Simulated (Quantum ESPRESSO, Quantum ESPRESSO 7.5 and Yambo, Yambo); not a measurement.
**Excitons of PbS (Galena) on ever denser meshes**

Aim: follow the lowest exciton of PbS (Galena) as the mesh is refined.

Calculated with Quantum ESPRESSO 7.5 and Yambo 5.3.0; PBE and many-body steps on it, plane waves.

The database entry behind the starting cell differs from later determinations by our own check (about 0.1 % short), so it need not match the best structure at ambient conditions.

### 1. Set-up

It takes space group Fm-3m (No. 225, cubic). Conventional cell: a = 5.931 Å, b = 5.931 Å, c = 5.931 Å, α = 90.00°, β = 90.00°, γ = 90.00°. Pb has 6 S at 2.97 Å nearest. Nearest to S lie 6 Pb at 2.97 Å. Farther neighbours and most contacts between anions are not listed.

The cell and positions come from the Crystallography Open Database and are kept as given unless a step says otherwise. Spin-orbit coupling is left out unless a step names it.

### 2. Empty states on the mesh, 4×4×4 mesh, 132 bands

This step: Quantum ESPRESSO 7.5; DFT, PBE, plane waves, norm-conserving pseudopotentials.

The sums over transitions need many empty states on a uniform mesh; this step solves for them.

pw.in reads:

```
&control
  calculation = 'nscf'
  prefix = 'x'
  outdir = 'o'
  pseudo_dir = 'pseudo'
/
&system
  ibrav = 0
  nat = 2
  ntyp = 2
  ecutwfc = 76.0
  nbnd = 132
  force_symmorphic = .true.
/
&electrons
  conv_thr = 1e-9
  electron_maxstep = 80
  diago_full_acc = .true.
  diago_thr_init = 5e-6
/
ATOMIC_SPECIES
  Pb 207.2 Pb.upf
  S 32.06 S.upf
CELL_PARAMETERS angstrom
  0.0000000000 2.9657500000 2.9657500000
  2.9657500000 -0.0000000000 2.9657500000
  2.9657500000 2.9657500000 0.0000000000
ATOMIC_POSITIONS crystal
  Pb 0.0000000000 0.0000000000 0.0000000000
  S 0.5000000000 0.5000000000 0.5000000000
K_POINTS automatic
  4 4 4 0 0 0
```

Command:

```sh
> OMP_NUM_THREADS=1 mpirun -n 4 pw.x -nk 4 -in pw.in > pw.out
```

The program printed:

```text
Program PWSCF v.7.5 starts

     This program is part of the open-source Quantum ESPRESSO suite
     for quantum simulation of materials; please cite
         "P. Giannozzi et al., J. Phys.:Condens. Matter 21 395502 (2009);
         "P. Giannozzi et al., J. Phys.:Condens. Matter 29 465901 (2017);
         "P. Giannozzi et al., J. Chem. Phys. 152 154105 (2020);
     in publications or presentations arising from this work. More details at

     Atomic positions and unit cell read from directory:
     o/x.save/

     Message from routine setup:
[...]
63.0714  63.0714  63.9241  65.5833  66.5053  66.5053  67.3584  67.9806
     [... 5 further rows ...]
    93.3145  93.6020  93.6020  94.8466  94.9282  94.9282  97.6214  98.6475
    98.6475  99.3227  99.3227  99.9453

          k = 0.3536 0.0000 0.0000 (  3928 PWs)   bands (ev):

     [... further k-points ...]

     highest occupied, lowest unoccupied level (ev):     9.9081   10.2763

     XML data file, pseudopotentials, collected wavefunctions

=------------------------------------------------------------------------------=
   JOB DONE.
=------------------------------------------------------------------------------=
```

The job ended after 8.2 s (4 MPI ranks of Arm Neoverse V2, shared host; peak memory 0.38 GiB).

Numbers from this step:

```yaml
gap: 0.3682 eV
k_of_the_valence_top: 0, 0, -0.5
k_of_the_conduction_bottom: 0, 0, -0.5
least_direct_gap: 0.3682 eV
k_points_computed: 8
lowest_point_of_the_top_converged_band_above_the_valence_top: 88.2138 eV
```

On this mesh the gap is 0.368 eV.

The density comes from a self-consistent run that is not shown.

### 3. Conversion and set-up

This step: Yambo 5.3.0; conversion and set-up on PBE, plane waves, norm-conserving pseudopotentials.

The states are converted to the many-body program's format and the q mesh is built.

Command:

```sh
> (cd o/x.save; p2y > p2y.log; mv SAVE ../..); yambo > setup.log
```

The program printed:

```text
 Yambo, version 5.3.0

 [02] CORE Variables Setup
 =========================

  [02.01] Unit cells
  ==================

  Cell kind             :  FCC
  Atoms in the cell     :  Pb  S
  number of Pb atoms    :  1
  number of S  atoms    :  1

  List of atomic masses
  Mass of Pb    :  207.2000
  Mass of S     :  32.06000

  List of atomic coordinates    : [cc]
  Pb1       :  0.000000  0.000000  0.000000  order 1
  S1       :  5.604455  5.604455  5.604455  order 2

  Alat factors          :  5.604455  5.604455  5.604455 [a.u.]
  Direct lattice volume :  352.0710 [a.u.]
[...]
==========================================

 IBZ Q-points                                      :   8
 BZ  Q-points                                      :   64

 K/Q-points units:
 rlu = crystal or reduced units; cc = cartesian coordinates; iku = interal k-units

 Q [1]          [rlu]:  0.000000  0.000000  0.000000
 Q [2]          [rlu]:  0.43103E-17  0.43103E-17  0.25000
 Q [3]          [rlu]: -0.86205E-17 -0.86205E-17 -0.50000
[...]
Q [7]          [rlu]: -0.16572E-16 -0.50000     -0.50000
 Q [8]          [rlu]:  0.250000 -0.500000 -0.250000

  [03.01] X indexes
  =================

   [03.01.01] Sigma indexes
   ========================

 [06] Game Over & Game summary
```

### 4. Screening and self-energy, 4×4×4 mesh, 132 bands, screening to 163.3 eV

G0W0 replaces the xc potential by the self-energy, built once from these orbitals. Only a window of levels is corrected, while the sums run over the empty bands that the input names.

This step: G0W0 on PBE, plane waves, norm-conserving pseudopotentials.

gw1.in reads:

```
HF_and_locXC
gw0
dyson
ppa
em1d
rim_cut
RandQpts= 1000000
RandGvec= 1 RL
EXXRLvcs= 76 Ry
VXCRLvcs= 304 Ry
Chimod= "HARTREE"
% BndsRnXp
 1 | 132 |
%
NGsBlkXp= 12 Ry
% LongDrXp
 1 | 1 | 1 |
%
% GbndRnge
 1 | 132 |
%
DysSolver= "n"
ExtendOut
PPAPntXp= 27.21138 eV
% QPkrange
 3 | 3 | 13 | 16 |
 1 | 1 | 13 | 16 |
%
```

Command:

```sh
> OMP_NUM_THREADS=1 mpirun -n 4 yambo -F gw1.in -J gw1 -C gw1 > gw1.log
```

The program printed:

```text
 Yambo, version 5.3.0

 [02] CORE Variables Setup
 =========================

  [... cell, symmetries and grids as in the set-up ...]

  [02.05] Energies & Occupations
  ==============================

  [X] === General ===
  [X] Electronic Temperature                        :  0.000000  0.000000 [eV K]
  [X] Bosonic    Temperature                        :  0.000000  0.000000 [eV K]
  [X] Finite Temperature mode                       : no
  [X] El. density                                   :  0.53669E+24 [cm-3]
[...]
QP @ state[ 1 ] b range                          :  13  16
   QP @ state[ 2 ] K range                          :  3  3
   QP @ state[ 2 ] b range                          :  13  16
   GF energies kind                                 : Perdew, Burke & Ernzerhof(X)+Perdew, Burke & Ernzerhof(C)
   GF WF`s kind                                     : Perdew, Burke & Ernzerhof(X)+Perdew, Burke & Ernzerhof(C)
   Xs energies kind                                 : Perdew, Burke & Ernzerhof(X)+Perdew, Burke & Ernzerhof(C)
   Xs WF`s kind                                     : Perdew, Burke & Ernzerhof(X)+Perdew, Burke & Ernzerhof(C)

 [11] Game Over & Game summary
```

Numbers from this step:

| Item | Value |
| --- | --- |
| G0W0 gap on the points computed | 0.5990 eV |
| starting gap on the mesh | 0.3682 eV |
| k of the valence top | 0, 0, -0.5 |
| k of the conduction bottom | 0, 0, -0.5 |
| least direct G0W0 gap on the computed points | 0.5990 eV |

The gap on the mesh goes from 0.37 eV to 0.60 eV, a correction of +0.23 eV.

The gap opens by 0.231 eV; the next steps shift the empty bands rigidly by 0.231 eV.

### 5. Empty states on the mesh, 4×4×4 mesh, 26 bands

This step: Quantum ESPRESSO 7.5; DFT, PBE, plane waves, norm-conserving pseudopotentials.

Edit pw.in of step 2 so:

```diff
@@ -11,3 +11,3 @@
   ecutwfc = 76.0
-  nbnd = 132
+  nbnd = 26
   force_symmorphic = .true.
```

Command:

```sh
> OMP_NUM_THREADS=1 mpirun -n 4 pw.x -nk 4 -in pw.in > pw.out
```

The program printed:

```text
[banner, memory and clock lines left out]
Program PWSCF v.7.5 starts

     Atomic positions and unit cell read from directory:
     o/x.save/

     Message from routine setup:
     using ibrav=0 with symmetry is DISCOURAGED, use correct ibrav instead

     G-vector sticks info

     bravais-lattice index     =            0
     lattice parameter (alat)  =       7.9259  a.u.
     unit-cell volume          =     352.0710 (a.u.)^3
     number of atoms/cell      =            2
     number of atomic types    =            2
     number of electrons       =        28.00
[...]
15.1248  16.6175  16.6175  16.6175  18.5810  18.9696  18.9696  19.2063
    29.9258  29.9258

          k = 0.1768 0.1768-0.1768 (  3927 PWs)   bands (ev):

[...]
26.1496  26.1505

          k =-0.3536-0.3536 0.3536 (  3906 PWs)   bands (ev):

[...]
-6.8712  -2.4473   1.0620   8.1272   8.1272   9.9081  10.2763  11.8724
    11.8724  18.5766  19.9537  19.9537  20.4117  22.4548  22.4548  25.5969
    25.5969  27.3507

          k = 0.3536 0.0000 0.0000 (  3928 PWs)   bands (ev):

     [... further k-points ...]

     highest occupied, lowest unoccupied level (ev):     9.9081   10.2763

     XML data file, pseudopotentials, collected wavefunctions
```

Elapsed: 1.8 s, on 4 MPI ranks; peak memory 0.06 GiB; 6.9 s of CPU time.

Numbers from this step:

* gap: 0.3682 eV
* k of the valence top: 0, 0, -0.5
* k of the conduction bottom: 0, 0, -0.5
* least direct gap: 0.3682 eV
* k points computed: 8
* lowest point of the top converged band, above the valence top: 16.08 eV

On this mesh the gap is 0.368 eV.

### 6. Conversion and set-up

This step: Yambo 5.3.0; conversion and set-up on PBE, plane waves, norm-conserving pseudopotentials.

Command:

```sh
> (cd o/x.save; p2y > p2y.log; mv SAVE ../..); yambo > setup.log
```

The program printed:

```text
 Yambo, version 5.3.0

 [02] CORE Variables Setup
 =========================

  [02.01] Unit cells
  ==================

  Cell kind             :  FCC
  Atoms in the cell     :  Pb  S
  number of Pb atoms    :  1
  number of S  atoms    :  1

  List of atomic masses
  Mass of Pb    :  207.2000
  Mass of S     :  32.06000

  List of atomic coordinates    : [cc]
  Pb1       :  0.000000  0.000000  0.000000  order 1
  S1       :  5.604455  5.604455  5.604455  order 2

  Alat factors          :  5.604455  5.604455  5.604455 [a.u.]
  Direct lattice volume :  352.0710 [a.u.]
[...]
==========================================

 IBZ Q-points                                      :   8
 BZ  Q-points                                      :   64

 K/Q-points units:
 rlu = crystal or reduced units; cc = cartesian coordinates; iku = interal k-units

 Q [1]          [rlu]:  0.000000  0.000000  0.000000
 Q [2]          [rlu]:  0.43103E-17  0.43103E-17  0.25000
 Q [3]          [rlu]: -0.86205E-17 -0.86205E-17 -0.50000
[...]
Q [7]          [rlu]: -0.16572E-16 -0.50000     -0.50000
 Q [8]          [rlu]:  0.250000 -0.500000 -0.250000

  [03.01] X indexes
  =================

   [03.01.01] Sigma indexes
   ========================

 [06] Game Over & Game summary
```

(Continued in part 2 of 4.)

[Paths, hosts, dates, memory and timing lines, banners, echoed tables and standing remarks are left out of the program output.]

[Logs are printed without paths, hosts, clocks, repeated set-up lines and the standing remarks that a program may print on its own settings, such as how far it seeks lower states.]

[Runs of the session that timed out or met a known fault of the program may be left out.]

[Hosts, paths, dates, database ids (printed as entryN), source tags and the programs' standing remarks are cut or masked in the printed files.]
